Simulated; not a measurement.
# EuClF (P4/nmm): Hubbard U and Hund's J by constrained RPA

How strongly is the local Coulomb interaction screened in EuClF (P4/nmm)?

Method: non-magnetic LDA, then constrained RPA, plane waves, PAW.

### Step 1. The structure

Symmetry: P4/nmm, No. 129, tetragonal system. Conventional cell: a = 4.084 Å, b = 4.084 Å, c = 6.979 Å, α = 90.00°, β = 90.00°, γ = 90.00°. Nearest to Eu lie 4 F at 2.50 Å and 6 Cl at 3.06 to 3.91 Å. Nearest to Cl lie 6 Eu at 3.06 to 3.91 Å. Nearest to F lie 4 Eu at 2.50 Å. Farther neighbours and most contacts between anions are not listed.

The cell and positions are those that the Materials Project relaxed with its own functionals (PBE, PBE+U or r2SCAN), kept fixed. At the settings of the band run the largest force is still 0.16 eV/Å. Spin-orbit coupling is left out unless a step names it. The default PAW set here is soft_2. Its files were made with PBE.

### Step 2. LDA bands and orbital weights

This step: DFT, LDA, plane waves, PAW.

File input.yaml:

```yaml
crystal:
  lattice:
    - [4.08367072, 0.0, 0.0]
    - [0.0, 4.08367072, 0.0]
    - [0.0, 0.0, 6.97853229]
  atoms:
    - { symbol: Eu, position: [0.0, 0.5, 0.79401802] }
    - { symbol: Eu, position: [0.5, 0.0, 0.20598198] }
    - { symbol: Cl, position: [0.0, 0.5, 0.35500378] }
    - { symbol: Cl, position: [0.5, 0.0, 0.64499622] }
    - { symbol: F, position: [0.0, 0.0, 0.0] }
    - { symbol: F, position: [0.5, 0.5, 0.0] }
kpoints:
  mp_grid: { grid: [8, 8, 4] }
  band_path:
    path:
      - [[0.0, 0.0, 0.0], [0.0, 0.5, 0.0], [0.5, 0.5, 0.0], [0.0, 0.0, 0.0], [0.0, 0.0, 0.5], [0.0, 0.5, 0.5], [0.5, 0.5, 0.5], [0.0, 0.0, 0.5]]
      - [[0.0, 0.5, 0.0], [0.0, 0.5, 0.5]]
      - [[0.5, 0.5, 0.0], [0.5, 0.5, 0.5]]
    npoints: 10
hamiltonian:
  xc: lda
scf:
  occupations: { method: gaussian, width: 0.08 }
  n_extra_bands: 28
  max_iter: 150
output:
  eigenvalues: true
  forces: true
  stress: true
  fatbands: true
  write_density: true
  write_potential: true
  elf: true
  volumetric_format: npy
```

Started as:

```
$ dft run input.yaml --threads 4 --pin off --max-ram 9216MiB --backend cpu --events-out ev --progress --plain --runs-dir out
```

Numbers of over 12 decimals in the logs are rounded to 6 here.

Output:

```text
Eu: projections on atomic orbitals take those of the free atom [Kr 4d10] 4f7 5s2 5p6 5d0 6s2, of charge +0.00 (hamiltonian.pseudopotentials.projection_atoms); the dataset's partial waves leave at most 1.0e-3 of an orbital's norm unspanned inside its sphere
scf.n_extra_bands = 28 over 31 filled bands (N_el = 62.0): the run solves 59 bands
Engine: dft, aarch64-unknown-linux-gnu
Pseudopotentials: kind: paw
Pseudopotential: Eu, paw, valence charge 17, recommended cutoff 420 eV (normal), Eu.paw
Pseudopotential: Cl, paw, valence charge 7, recommended cutoff 420 eV (normal), Cl.paw
Pseudopotential: F, paw, valence charge 7, recommended cutoff 420 eV (normal), F.paw
Functional definition: SPW92
  exchange = slater_x
  correlation = pw_c
Crystal: 6 atoms, lattice volume = 116.377 Å³
Basis set: ecut = 420 eV, 2303 PW (Γ)
Bands: 59, of which v1, the nominal top of the filled ones, is band 31 counted from 1 (30 counted from 0)
Symmetry: 16 space group operations
Space group: P4/nmm (ITA 129), of the structure as read, at distance tolerance 4.9e-5 Å
k-points: 45 of 256
Non-local potential: Eu, projectors of the file, l = 0: 3, l = 1: 2, l = 2: 2, l = 3: 3
Non-local potential: Cl, projectors of the file, l = 0: 2, l = 1: 2, l = 2: 2
Non-local potential: F, projectors of the file, l = 0: 2, l = 1: 2, l = 2: 1
PAW form: soft (Blöchl's): semilocal exchange-correlation on the pseudo side does not see the compensation charge
PAW frozen core: Eu, regenerated for the run's functional, and the local potential with it (the file was generated under x = pbe(κ = 0.804, μ = 0.219515), c = pbe(β = 0.066725))
PAW frozen core: Cl, regenerated for the run's functional, and the local potential with it (the file was generated under x = pbe(κ = 0.804, μ = 0.219515), c = pbe(β = 0.066725))
PAW frozen core: F, regenerated for the run's functional, and the local potential with it (the file was generated under x = pbe(κ = 0.804, μ = 0.219515), c = pbe(β = 0.066725))
PAW one-centre angular grid: Eu, 590 points (default); XC on 64 Gauss nodes
PAW one-centre angular grid: Cl, 110 points (default); XC on 64 Gauss nodes
PAW one-centre angular grid: F, 110 points (default); XC on 64 Gauss nodes
Initial density: superposition of atomic densities (neutral atoms: chi_scale 0, normalization atom), corrected by the library's trained network
Initial wavefunctions: pseudopotential atomic-orbital guess
Functional: x = slater, c = lda
SCF iter   1: F=—  HF=-20805.971415 eV  |F-HF|=—  |Δ(HF+E_count)|=         —  Δρ=1.73e-2  dr2=2.24e-1  ethr=1.77e-3  ⟨swp⟩=5.8  Hψ=11790  notcnv=0  defer=215
preconditioner: auto → Kerker (q_TF=auto, 2.456 Å⁻¹)  [metal: Δε(μ)=0.000 eV  Ē_g=14.172 eV  σ=0.080 eV  W_gap=0.00  n_scr=36 (ndim 8)  ℏωp=26.2 eV  f_vac=0.006  D(μ)=132.45/eV (n_scr^D=5858)]
SCF iter   2: F=—  HF=-20806.030695 eV  |F-HF|=—  |Δ(HF+E_count)|=   5.93e-2  Δρ=7.10e-2  dr2=1.78e0  ethr=3.61e-4  ⟨swp⟩=2.0  Hψ=3662  notcnv=0  defer=549  recentre
SCF iter   3: F=—  HF=-20806.005951 eV  |F-HF|=—  |Δ(HF+E_count)|=   2.47e-2  Δρ=5.61e-2  dr2=1.16e0  ethr=3.61e-4  ⟨swp⟩=1.6  Hψ=2094  notcnv=0  defer=549
SCF iter   4: F=—  HF=-20805.934275 eV  |F-HF|=—  |Δ(HF+E_count)|=   7.17e-2  Δρ=1.05e-2  dr2=9.56e-2  ethr=3.61e-4  ⟨swp⟩=1.0  Hψ=2031  notcnv=0  defer=549
SCF iter   5: F=—  HF=-20805.917089 eV  |F-HF|=—  |Δ(HF+E_count)|=   1.72e-2  Δρ=6.12e-3  dr2=3.98e-2  ethr=1.54e-4  ⟨swp⟩=1.0  Hψ=2031  notcnv=0  defer=549
SCF iter   6: F=—  HF=-20805.907949 eV  |F-HF|=—  |Δ(HF+E_count)|=   9.14e-3  Δρ=2.72e-3  dr2=3.69e-3  ethr=6.43e-5  ⟨swp⟩=2.0  Hψ=4066  notcnv=0  defer=614
SCF iter   7: F=—  HF=-20805.907143 eV  |F-HF|=—  |Δ(HF+E_count)|=   8.06e-4  Δρ=1.12e-3  dr2=1.05e-3  ethr=5.95e-6  ⟨swp⟩=2.0  Hψ=2612  notcnv=0  defer=614
SCF iter   8: F=—  HF=-20805.907152 eV  |F-HF|=—  |Δ(HF+E_count)|=   8.92e-6  Δρ=1.26e-3  dr2=5.81e-4  ethr=1.70e-6  ⟨swp⟩=2.2  Hψ=2873  notcnv=0  defer=614  recentre
SCF iter   9: F=—  HF=-20805.906961 eV  |F-HF|=—  |Δ(HF+E_count)|=   1.91e-4  Δρ=3.46e-4  dr2=2.20e-4  ethr=9.37e-7  ⟨swp⟩=1.0  Hψ=2031  notcnv=0  defer=614
SCF iter  10: F=—  HF=-20805.906954 eV  |F-HF|=—  |Δ(HF+E_count)|=   6.85e-6  Δρ=2.52e-4  dr2=1.35e-4  ethr=3.56e-7  ⟨swp⟩=1.0  Hψ=2031  notcnv=0  defer=614
SCF iter  11: F=—  HF=-20805.906937 eV  |F-HF|=—  |Δ(HF+E_count)|=   1.72e-5  Δρ=2.33e-4  dr2=7.05e-5  ethr=2.18e-7  ⟨swp⟩=1.0  Hψ=2031  notcnv=0  defer=614
SCF iter  12: F=—  HF=-20805.906926 eV  |F-HF|=—  |Δ(HF+E_count)|=   1.09e-5  Δρ=1.88e-4  dr2=2.91e-5  ethr=1.14e-7  ⟨swp⟩=1.6  Hψ=2180  notcnv=0  defer=614
SCF iter  13: F=—  HF=-20805.906970 eV  |F-HF|=—  |Δ(HF+E_count)|=   4.41e-5  Δρ=1.52e-3  dr2=8.14e-4  ethr=4.69e-8  ⟨swp⟩=1.0  Hψ=2031  notcnv=0  defer=614  recentre
SCF iter  14: F=—  HF=-20805.906923 eV  |F-HF|=—  |Δ(HF+E_count)|=   4.75e-5  Δρ=7.97e-5  dr2=8.10e-6  ethr=4.69e-8  ⟨swp⟩=1.0  Hψ=2031  notcnv=0  defer=614
SCF iter  15: F=—  HF=-20805.906922 eV  |F-HF|=—  |Δ(HF+E_count)|=   1.01e-6  Δρ=3.88e-5  dr2=1.37e-6  ethr=1.31e-8  ⟨swp⟩=2.5  Hψ=3375  notcnv=0  defer=614
SCF iter  16: F=—  HF=-20805.906921 eV  |F-HF|=—  |Δ(HF+E_count)|=   1.36e-7  Δρ=1.63e-5  dr2=1.43e-7  ethr=2.21e-9  ⟨swp⟩=2.0  Hψ=2293  notcnv=0  defer=614
SCF iter  17: F=—  HF=-20805.906922 eV  |F-HF|=—  |Δ(HF+E_count)|=   2.02e-7  Δρ=4.32e-5  dr2=4.50e-7  ethr=1.61e-10  ⟨swp⟩=16.5  Hψ=19533  notcnv=0  recentre
SCF iter  18: F=-20805.906921 eV  HF=-20805.906921 eV  |F-HF|=1.09e-8  |Δ(HF+E_count)|=   2.03e-7  Δρ=6.71e-6  dr2=3.98e-8  ethr=1.61e-10  ⟨swp⟩=7.4  Hψ=13115  notcnv=0
SCF 1 converged in 18 iterations: F = -20805.906921 eV  dr2 = 3.98e-8
  greatest PAW one-centre occupation: 0.991 electrons in one spin orbital (limit 2), on the Eu atom at site 1 (counted from 0), in its partial waves of l = 0
NSCF: frozen V_eff on 93 k-points
SCF converged after 18 iterations
Free energy (F): -20805.906921 eV
Harris-Foulkes:  -20805.906921 eV  (|F-HF|=1.09e-8)
Internal energy: -20805.471861 eV  (E = F + TS)
E sigma→0 (E₀):  -20805.689391 eV
Entropy (-TS):   -0.435060 eV (-72.510 meV/atom)
Fermi energy:    11.320997 eV
--- Per-component energies (eV) ---
  E_band       = -55.796025
  E_kinetic    = 1442.904726
  E_local      = -5848.445642  (includes V_loc(G=0)·N_el)
  E_nonlocal   = 1162.894555
  E_hartree    = 2301.516884
  E_xc         = -722.200107
  E_vxc        = -853.598007  (∫ρ·V_xc dr)
  E_paw        = -13987.796543  (= ΣΔE_a)
  E_vpaw       = -562.591997  (= ΣTr[D̂ρ^β])
  E_aug_tail   = 0.004267  (compensation charges beyond the density's cutoff)
  E_ewald      = -5157.227265
  E_core_change = 2.877264  (= ΣΔE_core)
  E_smearing   = -0.435060  (= −TS)
  E_closure    = 0.000000  (closes the sum)
  Σ components = -20805.906921   (vs F -20805.906921, Δ=0.00e0)
--- Forces (eV/Å), atoms counted from 1 ---
  atom   1  Eu     0.00000000     0.00000000     0.16331173
  atom   2  Eu    -0.00000000     0.00000000    -0.16331173
  atom   3  Cl    -0.00000000     0.00000000    -0.09119149
  atom   4  Cl     0.00000000     0.00000000     0.09119149
  atom   5  F      0.00000000     0.00000000    -0.00000000
  atom   6  F     -0.00000000     0.00000000     0.00000000
  max |Σ_I F_I| component: 2.08e-17 eV/Å
--- Stress (GPa, compression-positive) ---
       -9.430824       0.000000      -0.000000
        0.000000      -9.430824       0.000000
       -0.000000       0.000000      -8.042800
  P = ⅓ Tr σ = -8.9681 GPa (-89.681 kbar)
--- Band table (eV; the first three rows and the last of 45) ---
  k-point 0: bands = [... 27 lower, 11.2700, 11.2744, 11.2744, 11.3008, 11.3200, 11.3560, 11.3560, 11.3836, ... 24 higher]
  k-point 1: bands = [... 27 lower, 11.2520, 11.2804, 11.2804, 11.3094, 11.3188, 11.3591, 11.3591, 11.3708, ... 24 higher]
  k-point 2: bands = [... 27 lower, 11.2396, 11.2886, 11.2886, 11.2968, 11.3252, 11.3557, 11.3557, 11.3642, ... 24 higher]
  k-point 44: bands = [... 27 lower, 11.2348, 11.2553, 11.2553, 11.3376, 11.3376, 11.3437, 11.3437, 11.3549, ... 24 higher]
```

Wall time 15 s (4 threads of Arm Neoverse V1, shared host); peak memory 0.66 GiB; 60 s of CPU time.

This step gave:

| Item | Value |
| --- | --- |
| pressure | -8.968 GPa |

Electronic bands along the path, in eV, zero at the Fermi level:

```tsv
point	band 27	band 28	band 29	band 30	band 31	band 32	band 33	band 34
Γ	-0.10	-0.05	-0.05	-0.05	-0.02	0.00	0.04	0.04
halfway	-0.05	-0.03	-0.02	0.00	0.01	0.02	0.03	0.03
X	-0.02	-0.02	-0.01	-0.01	0.03	0.03	0.03	0.03
halfway	-0.04	-0.04	-0.02	-0.02	0.00	0.00	0.03	0.03
M	-0.03	-0.03	-0.02	-0.02	-0.01	-0.01	0.02	0.02
halfway	-0.05	-0.05	-0.04	-0.03	0.01	0.01	0.02	0.04
Γ	-0.10	-0.05	-0.05	-0.05	-0.02	0.00	0.04	0.04
halfway	-0.09	-0.07	-0.04	-0.04	-0.01	0.00	0.04	0.04
Z	-0.08	-0.08	-0.03	-0.03	-0.02	0.00	0.03	0.03
halfway	-0.05	-0.04	-0.03	-0.01	-0.01	0.01	0.03	0.04
R	-0.03	-0.03	-0.01	-0.01	0.02	0.02	0.03	0.03
halfway	-0.06	-0.06	-0.05	-0.05	0.02	0.02	0.02	0.02
A	-0.09	-0.09	-0.07	-0.07	0.02	0.02	0.02	0.02
halfway	-0.08	-0.07	-0.04	-0.02	0.00	0.00	0.02	0.03
Z	-0.08	-0.08	-0.03	-0.03	-0.02	0.00	0.03	0.03
jump to X	-0.02	-0.02	-0.01	-0.01	0.03	0.03	0.03	0.03
halfway	-0.02	-0.02	-0.01	-0.01	0.03	0.03	0.03	0.03
R	-0.03	-0.03	-0.01	-0.01	0.02	0.02	0.03	0.03
jump to M	-0.03	-0.03	-0.02	-0.02	-0.01	-0.01	0.02	0.02
halfway	-0.06	-0.06	-0.05	-0.05	0.01	0.01	0.02	0.02
A	-0.09	-0.09	-0.07	-0.07	0.02	0.02	0.02	0.02
```

Of the projections kept (Eu 5d, Eu 4f, Cl 3p, F 2p), the largest for each band there; the rest of the weight can lie on other orbitals:

```tsv
point	band 27	band 28	band 29	band 30	band 31	band 32	band 33	band 34
Γ	Eu 4f 1.00	Eu 4f 0.88	Eu 4f 0.99	Eu 4f 0.99	Eu 4f 0.97	Eu 4f 1.00	Eu 4f 0.99	Eu 4f 0.99
X	Eu 4f 0.98	Eu 4f 0.98	Eu 4f 0.99	Eu 4f 0.99	Eu 4f 0.98	Eu 4f 0.98	Eu 4f 0.99	Eu 4f 0.99
M	Eu 4f 0.98	Eu 4f 0.98	Eu 4f 0.98	Eu 4f 0.98	Eu 4f 1.00	Eu 4f 1.00	Eu 4f 0.99	Eu 4f 0.99
Γ	Eu 4f 1.00	Eu 4f 0.88	Eu 4f 0.99	Eu 4f 0.99	Eu 4f 0.97	Eu 4f 1.00	Eu 4f 0.99	Eu 4f 0.99
Z	Eu 4f 1.00	Eu 4f 0.96	Eu 4f 0.98	Eu 4f 0.98	Eu 4f 0.99	Eu 4f 0.98	Eu 4f 0.98	Eu 4f 0.98
R	Eu 4f 0.99	Eu 4f 0.99	Eu 4f 0.99	Eu 4f 0.99	Eu 4f 0.98	Eu 4f 0.98	Eu 4f 0.99	Eu 4f 0.99
```

Valence density in the ac plane at fractional y = 0.000, with atoms of Eu and Cl and F within 0.2 Å of it. It is the smooth field of the valence electrons, not physical close to the nuclei.

Values in e/Å³, 23 rows by 14 columns, each cell a mean:
```
 9  5  1  0  0  0  0  0  0  0  0  0  2  7
 3  2  1  0  0  0  0  0  0  0  0  0  1  2
 1  0  0  0  0  0  0  0  0  0  0  0  0  0
 0  0  0  0  0  0  0  0  0  0  0  0  0  0
 0  0  0  0  0  0  0  1  0  0  0  0  0  0
 0  0  0  0  0  1  1  1  1  1  0  0  0  0
 0  0  0  0  1  1  2  1  2  1  1  0  0  0
 0  0  0  0  1  2  1  0  1  2  1  0  0  0
 0  0  0  0  1  2  1  1  2  1  1  0  0  0
 0  0  0  0  1  1  2  2  2  1  0  0  0  0
 0  0  0  0  0  1  1  1  1  1  0  0  0  0
 0  0  0  0  0  0  0  0  0  0  0  0  0  0
 0  0  0  0  0  0  0  0  0  0  0  0  0  0
 0  0  0  0  0  0  0  0  0  0  0  0  0  0
 0  0  0  0  0  0  1  1  0  0  0  0  0  0
 0  0  0  0  1  1  2  3  2  1  0  0  0  0
 0  0  0  0  1  3  6  7  5  2  1  0  0  0
 0  0  0  0  2  5 11 13  9  4  1  0  0  0
 0  0  0  0  2  5 11 13  8  4  1  0  0  0
 0  0  0  0  1  3  5  6  4  2  1  0  0  0
 1  1  0  0  0  1  2  2  2  1  0  0  1  1
 7  4  1  0  0  0  0  1  0  0  0  0  2  5
12  7  2  0  0  0  0  0  0  0  0  1  3  9
```
Columns run along a (4.1 Å), rows up along c (7.0 Å). Atoms in or near the plane, at fractional coordinates: Eu at (0.50, 0.21), Cl at (0.50, 0.64), F at (0.00, 0.00).

ELF in the ac plane at fractional y = 0.000, with atoms of Eu and Cl and F within 0.2 Å of it. It is the smooth field of the valence electrons, not physical close to the nuclei.

Ten even steps from '_' (0.02) to '@' (0.88), each cell a mean:
```
##%%%%++..__________::**%%%%
%%%%##--____________..==%%%%
**++--______......____..==**
::..____..--++++++--____..::
______::**%%%%@@%%##==..____
____::++%%@@@@@@@@@@##==..__
__..==##@@@@%%##@@@@@@##::__
__..++%%@@@@++--##@@@@##--__
__..++%%@@@@**==##@@@@##--__
____--##@@@@@@%%@@@@%%**::__
____..==%%@@@@@@@@@@##==____
______::++##%%%%%%**--..____
________..::::--::..________
____________....____________
________..--======--..______
______..++##%%%%%%##--..____
______--##%%##**%%%%**::____
____..==%%%%::__++%%##--____
..____--%%%%--..++%%**::____
++==....++%%%%##%%%%--..::==
%%%%==..::**%%%%%%++....**%%
%%%%%%--__::==++==....++@@%%
++##%%++____....____::##@@##
```
Columns run along a (4.1 Å), rows up along c (7.0 Å). Atoms in or near the plane, at fractional coordinates: Eu at (0.50, 0.21), Cl at (0.50, 0.64), F at (0.00, 0.00).

(Continued in part 2 of 2.)

[Paths, hosts, dates, memory and timing lines, banners, echoed tables and standing remarks are left out of the program output.]

[Logs are printed without paths, hosts, clocks, repeated set-up lines and the standing remarks that a program may print on its own settings, such as how far it seeks lower states.]

[Runs of the session that timed out or met a known fault of the program may be left out.]

[Hosts, paths, dates, database ids (printed as entryN), source tags and the programs' standing remarks are cut or masked in the printed files.]
